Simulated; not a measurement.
**hypothetical GdCuSi3: parallel and opposed starts**

Wanted: the moments of hypothetical GdCuSi3 and the energy of each order that was tried.

Main program and level: unnamed code; PBEsol with U = 6 eV on Gd f; plane-wave spin-polarised DFT, collinear, default PAW files, relaxation of atoms and cell.

Report form: the programs' logs are mostly left out.

In doubt: warnings of the run leave room for a lower electronic state (step 6), so energies may not be the lowest and differences between runs may mislead.

## Step 1: The structure

The structure is tetragonal, space group I4mm (No. 107). The conventional cell has a = 4.267 Å, b = 4.267 Å, c = 9.668 Å, α = 90.00°, β = 90.00°, γ = 90.00°. Nearest to Gd lie 12 Si at 3.12 to 3.25 Å and 5 Cu at 3.33 to 3.37 Å. Nearest to Cu lie 5 Si at 2.29 to 2.34 Å and 5 Gd at 3.33 to 3.37 Å. Si has 2 Cu at 2.34 Å and 6 Si at 2.66 to 3.02 Å and 4 Gd at 3.19 to 3.25 Å nearest. Nearest to Si lie 1 Cu at 2.29 Å and 4 Si at 2.66 Å and 4 Gd at 3.12 Å. invented: EuNiGe3 (I4mm) with Cu for Ni, Si for Ge, Gd for Eu. Farther neighbours are not listed.

## Step 2: Coarse relaxation

Lattice and positions are set free, within the symmetry that the program keeps.

input.yaml reads:

```yaml
crystal:
  lattice:
    - [-2.133667, 2.133667, 4.83377]
    - [2.133667, -2.133667, 4.83377]
    - [2.133667, 2.133667, -4.83377]
  atoms:
    - { symbol: Gd, position: [0.00163299, 0.00163299, 0.0], spin: 7.0 }
    - { symbol: Cu, position: [0.34593768, 0.34593768, 0.0] }
    - { symbol: Si, position: [0.24737291, 0.74737291, 0.5] }
    - { symbol: Si, position: [0.74737291, 0.24737291, 0.5] }
    - { symbol: Si, position: [0.58318451, 0.58318451, 0.0] }
magnetization:
  spin_polarized: true
kpoints:
  mp_grid: { grid: [8, 8, 8] }
hamiltonian:
  xc: pbesol
  hubbard: { sites: [{ species: Gd, l: f, u_eff: 6.0 }] }
scf:
  occupations: { method: fermi_dirac, width: 0.05 }
  lower_state_search: "off"
relax:
  adjacent_minimum: "off"
  f_tol: 0.05
  max_steps: 40
  cell: { stress_tol: 0.5 }
```

On the command line:

```
$ dft run input.yaml --threads 2 --pin off --max-ram 5120MiB --backend cpu --events-out ev --progress --plain --runs-dir out
```

Wall time 2.2 min (2 threads of Arm Neoverse V2, shared host); peak memory 0.68 GiB; 4.2 min of CPU time.

Step by step:

```tsv
step	energy less that of the first step (eV)	largest force component (eV/Å)	pressure (GPa)	volume (Å³)
1	0.0000	1.4067	-5.98	88.02
2	-0.3438	0.4458	1.04	81.37
3	-0.3909	0.1742	1.81	80.71
4	-0.4024	0.0631	0.06	82.03
5	-0.4026	0.0257	-0.01	82.07
6*	-0.4013	0.0257	-0.03	82.07
```

Relaxation steps marked * repeat the geometry before them on a plane-wave basis chosen anew for their cell, so energy and pressure can jump there.

Forces are held to the 8 operations that the run works with; a distortion that breaks them can't arise in this run.

```tsv
conventional cell, symmetrised	before	after	change
a (Å)	4.267	4.235	-0.8 %
b (Å)	4.267	4.235	-0.8 %
c (Å)	9.668	9.154	-5.3 %
volume (Å³/atom)	17.60	16.41	-6.8 %
```

The atoms that moved most (Å, as changes of fractional coordinates times the final cell):

```tsv
atom	dx	dy	dz	length
Si5	0.000	0.000	0.189	0.189
Gd1	0.000	0.000	-0.094	0.094
Si4	0.000	0.000	-0.081	0.081
Si3	0.000	0.000	-0.081	0.081
Cu2	0.000	0.000	0.066	0.066
```

Final coordinates:

```xyz
5
Lattice="-2.1173 2.1173 4.5769 2.1173 -2.1173 4.5769 2.1173 2.1173 -4.5769" Properties=species:S:1:pos:R:3 pbc="T T T"
Gd    0.0000    0.0000   -0.0791
Cu    0.0000    0.0000    3.2326
Si    2.1173    0.0000    2.1838
Si    0.0000    2.1173    2.1838
Si    0.0000    0.0000    5.5276
```

The relaxation ends with a largest force component of 0.026 eV/Å and a pressure of -0.03 GPa.

## Step 3: Relaxing the structure

This relaxation starts from the cell in which the run before ended, with a plane-wave basis chosen for that cell.

input.yaml, the sections that differ from step 2:

```yaml
crystal:
  lattice:
    - [-2.11729682, 2.11729682, 4.57686471]
    - [2.11729682, -2.11729682, 4.57686471]
    - [2.11729682, 2.11729682, -4.57686471]
  atoms:
    - { symbol: Gd, position: [0.99136136, 0.99136136, 0.0], spin: 7.0 }
    - { symbol: Cu, position: [0.35314597, 0.35314597, 0.0] }
    - { symbol: Si, position: [0.23856531, 0.73856531, 0.5] }
    - { symbol: Si, position: [0.73856531, 0.23856531, 0.5] }
    - { symbol: Si, position: [0.60386304, 0.60386304, 0.0] }
kpoints:
  mp_grid: { grid: [12, 12, 12] }
relax:
  adjacent_minimum: "off"
  f_tol: 0.01
  max_steps: 60
  cell: {}
# magnetization, hamiltonian, scf: as in step 2
```

Elapsed: 4.6 min, on 2 threads; peak memory 1.1 GiB.

The steps of the relaxation:

```tsv
step	energy less that of the first step (eV)	largest force component (eV/Å)	pressure (GPa)	volume (Å³)
1	0.0000	0.0851	-0.03	82.07
2	-0.0011	0.0500	0.05	82.07
3	-0.0015	0.0216	0.03	82.09
4	-0.0015	0.0330	-0.05	82.16
5	-0.0016	0.0033	0.01	82.12
6*	-0.0016	0.0033	0.01	82.12
```

Relaxation steps marked * repeat the geometry before them on a plane-wave basis chosen anew for their cell, so energy and pressure can jump there.

The run keeps the 8 symmetry operations that it works with, so distortions that break them were not tested.

```tsv
conventional cell, symmetrised	before	after	change
a (Å)	4.235	4.247	+0.3 %
b (Å)	4.235	4.247	+0.3 %
c (Å)	9.154	9.104	-0.5 %
volume (Å³/atom)	16.41	16.42	+0.1 %
```

The atoms that moved most (Å, as changes of fractional coordinates times the final cell):

```tsv
atom	dx	dy	dz	length
Si5	0.000	0.000	0.011	0.011
```

Final coordinates:

```xyz
5
Lattice="-2.1237 2.1237 4.5519 2.1237 -2.1237 4.5519 2.1237 2.1237 -4.5519" Properties=species:S:1:pos:R:3 pbc="T T T"
Gd    0.0000    0.0000    9.0230
Cu    0.0000    0.0000    3.2142
Si    2.1237    0.0000    2.1677
Si    0.0000    2.1237    2.1677
Si    0.0000    0.0000    5.5087
```

The relaxation ends with a largest force component of 0.0033 eV/Å and a pressure of 0.01 GPa.

## Step 4: Order 1, typed as ferro +

The first start has every moment pointing the same way.

input.yaml, the sections that differ from step 3:

```yaml
crystal:
  lattice:
    - [-2.12367681, 2.12367681, 4.55191183]
    - [2.12367681, -2.12367681, 4.55191183]
    - [2.12367681, 2.12367681, -4.55191183]
  atoms:
    - { symbol: Gd, position: [0.99112181, 0.99112181, 0.0], spin: 7.0 }
    - { symbol: Cu, position: [0.35306387, 0.35306387, 0.0] }
    - { symbol: Si, position: [0.23810675, 0.73810675, 0.5] }
    - { symbol: Si, position: [0.73810675, 0.23810675, 0.5] }
    - { symbol: Si, position: [0.60510181, 0.60510181, 0.0] }
scf:
  occupations: { method: fermi_dirac, width: 0.05 }
checkpoint:
  write: ground.run
  compress: false
  write_wavefunctions: false
  write_every: 100000
# magnetization, kpoints, hamiltonian: as in step 3
# relax: removed
```

It took 82 s on 2 threads; peak memory 1 GiB.

Site moment by atom:

```tsv
atom	site moment (μB)
Gd1	7.10
Cu2	0.00
Si3	-0.01
Si4	-0.01
Si5	-0.01
```

The run ends ferromagnetic, with moments up to 7.10 μB.

## Step 5: Run 2 (antiferro q=(0,0,1/2) +−)

Wavevectors q are in fractions of the reciprocal vectors of the first cell as typed.

Now an order with opposed moments, at the same cutoff and smearing.

The cell is doubled to 10 atoms to hold this order.

input.yaml, the sections that differ from step 4:

```yaml
crystal:
  lattice:
    - [-2.12367681, 2.12367681, 4.55191183]
    - [2.12367681, -2.12367681, 4.55191183]
    - [4.24735362, 4.24735362, -9.10382366]
  atoms:
    - { symbol: Gd, position: [0.99112181, 0.99112181, 0.0], spin: 7.0 }
    - { symbol: Gd, position: [0.99112181, 0.99112181, 0.5], spin: -7.0 }
    - { symbol: Cu, position: [0.35306387, 0.35306387, 0.0] }
    - { symbol: Cu, position: [0.35306387, 0.35306387, 0.5] }
    - { symbol: Si, position: [0.23810675, 0.73810675, 0.25] }
    - { symbol: Si, position: [0.23810675, 0.73810675, 0.75] }
    - { symbol: Si, position: [0.73810675, 0.23810675, 0.25] }
    - { symbol: Si, position: [0.73810675, 0.23810675, 0.75] }
    - { symbol: Si, position: [0.60510181, 0.60510181, 0.0] }
    - { symbol: Si, position: [0.60510181, 0.60510181, 0.5] }
kpoints:
  mp_grid: { grid: [12, 12, 6] }
# magnetization, hamiltonian, scf, checkpoint: as in step 4
```

It took 4.1 min on 2 threads; peak memory 2.9 GiB.

Residual by cycle:

cycle, log10 residual and a bar from the least value:
```
        1        2.8 ##############################
        2        1.9 ##########################
        3        1.4 ########################
        4       -0.2 #################
        5        0.8 #####################
        6       -0.4 ################
        8       -1.0 ##############
        9       -1.6 ###########
       10       -1.2 #############
       11       -2.2 ########
       12       -4.1 
       13       -4.1
```

The run was cut off at its time limit.

After 13 cycles the residual stands at 7.3e-5.

The program's message: “Error: SIGTERM received: cancelled by the caller after 13 completed SCF iterations”

## Step 6: Run 3 (antiferro q=(1/2,1/2,1/2) +−)

A self-consistent run from these starting moments shows which magnetic state they lead to.

The cell is doubled to 10 atoms to hold this order.

input.yaml, the sections that differ from step 5:

```yaml
crystal:
  lattice:
    - [-4.24735362, 4.24735362, 9.10382366]
    - [0.0, 0.0, 9.10382366]
    - [0.0, 4.24735362, 0.0]
  atoms:
    - { symbol: Gd, position: [0.0, 0.99112181, 0.0], spin: 7.0 }
    - { symbol: Gd, position: [0.5, 0.99112181, 0.0], spin: -7.0 }
    - { symbol: Cu, position: [0.0, 0.35306387, 0.0] }
    - { symbol: Cu, position: [0.5, 0.35306387, 0.0] }
    - { symbol: Si, position: [0.5, 0.73810675, 0.5] }
    - { symbol: Si, position: [0.0, 0.73810675, 0.5] }
    - { symbol: Si, position: [0.0, 0.23810675, 0.5] }
    - { symbol: Si, position: [0.5, 0.23810675, 0.5] }
    - { symbol: Si, position: [0.0, 0.60510181, 0.0] }
    - { symbol: Si, position: [0.5, 0.60510181, 0.0] }
kpoints:
  mp_grid: { grid: [6, 12, 12] }
# magnetization, hamiltonian, scf, checkpoint: as in step 5
```

Run time: 2.1 min. Hardware: 2 threads; peak memory 1.8 GiB.

Site moment by atom:

```tsv
atom	site moment (μB)
Gd1	7.08
Gd2	-7.08
Cu3	0.01
Cu4	-0.01
Si5	0.00
Si6	0.00
Si7	0.00
Si8	0.00
Si9	0.01
Si10	-0.01
```

The run ends antiferromagnetic, with moments up to 7.08 μB, 0.765 meV an atom above the first run in free energy.

## Step 7: Run 4 (antiferro q=(0,1/2,0) +−)

The cell is doubled to 10 atoms to hold this order.

This run holds the same structure in another cell (a 10.907 → 5.453 Å, b 9.104 → 10.907 Å, c 4.247 → 5.453 Å, α 90.0 → 134.2°, β 67.1 → 134.2°, γ 33.4 → 66.8°).

input.yaml, the sections that differ from step 6:

```yaml
crystal:
  lattice:
    - [-2.12367681, 2.12367681, 4.55191183]
    - [4.24735362, -4.24735362, 9.10382366]
    - [2.12367681, 2.12367681, -4.55191183]
  atoms:
    - { symbol: Gd, position: [0.99112181, 0.495560905, 0.0], spin: 7.0 }
    - { symbol: Gd, position: [0.99112181, 0.995560905, 0.0], spin: -7.0 }
    - { symbol: Cu, position: [0.35306387, 0.176531935, 0.0] }
    - { symbol: Cu, position: [0.35306387, 0.676531935, 0.0] }
    - { symbol: Si, position: [0.23810675, 0.369053375, 0.5] }
    - { symbol: Si, position: [0.23810675, 0.869053375, 0.5] }
    - { symbol: Si, position: [0.73810675, 0.119053375, 0.5] }
    - { symbol: Si, position: [0.73810675, 0.619053375, 0.5] }
    - { symbol: Si, position: [0.60510181, 0.302550905, 0.0] }
    - { symbol: Si, position: [0.60510181, 0.802550905, 0.0] }
kpoints:
  mp_grid: { grid: [12, 6, 12] }
# magnetization, hamiltonian, scf, checkpoint: as in step 6
```

It took 4.3 min on 2 threads; peak memory 4.3 GiB.

Residual by cycle:

cycle, log10 residual and a bar from the least value:
```
        1        2.8 ##############################
        2        1.9 ######################
        3        1.4 #################
        4       -0.2 ##
        5        0.8 ###########
        6       -0.4
```

The run was cut off at its time limit.

After 6 cycles the residual stands at 0.37.

## Step 8: The states side by side

Lowest of the starts tried; no proof of the ground state. Ranking, by row:

```tsv
typed order	final state	order kept	energy over the lowest (meV an atom)	energy (meV a magnetic atom)	largest moment (μB)	net moment (μB a cell)	atoms
ferro +	ferromagnetic	yes	0	0	7.097	7.171	5
antiferro q=(1/2,1/2,1/2) +-	antiferromagnetic	yes	0.765	3.824	7.082	0	10
```

## Step 9: Outcome

| Property | Result |
| --- | --- |
| lowest state found | ferromagnetic (typed ferro +) |
| largest site moment in that state | 7.10 μB |
| net moment a cell in that state | 7.17 μB |
| next state | antiferromagnetic, 3.82 meV a magnetic atom higher |

**Reading.** Of the runs that finished, the ferromagnetic state from the start «ferro +» lies lowest, with moments up to 7.10 μB, 3.8 meV a magnetic atom below the next, an antiferromagnetic state. The moments on Gd change by no more than 1 % between the orders, so they keep their size. Not in the ranking, since the run did not finish: «antiferro q=(0,0,1/2) +−» and «antiferro q=(0,1/2,0) +−». These are free energies at a smearing of 0.05 eV. Over both relaxations the volume changed by -6.7 %. The shortest Gd–Gd distance went from 4.27 to 4.25 Å.

**Limits.** Only free energies at a smearing of 0.05 eV are compared; with states at the Fermi level the differences shift at zero width. Only the starts of this study were tried, which is no proof of the ground state: further patterns and wavevectors are not in the ranking. The 4f shell is half filled, so it carries no orbital moment to first order.

[Logs and program files are shortened in this print: banners, set-up blocks, solver, clock and traceback lines can be left out without a mark of their own.]

[Logs are printed without paths, hosts, clocks, repeated set-up lines and the standing remarks that a program may print on its own settings, such as how far it seeks lower states.]

[Hosts, paths, dates, database ids (printed as entryN), source tags and the programs' standing remarks are cut or masked in the printed files.]

[Where a cell is said to come from a database of computed structures, the database is the Materials Project.]
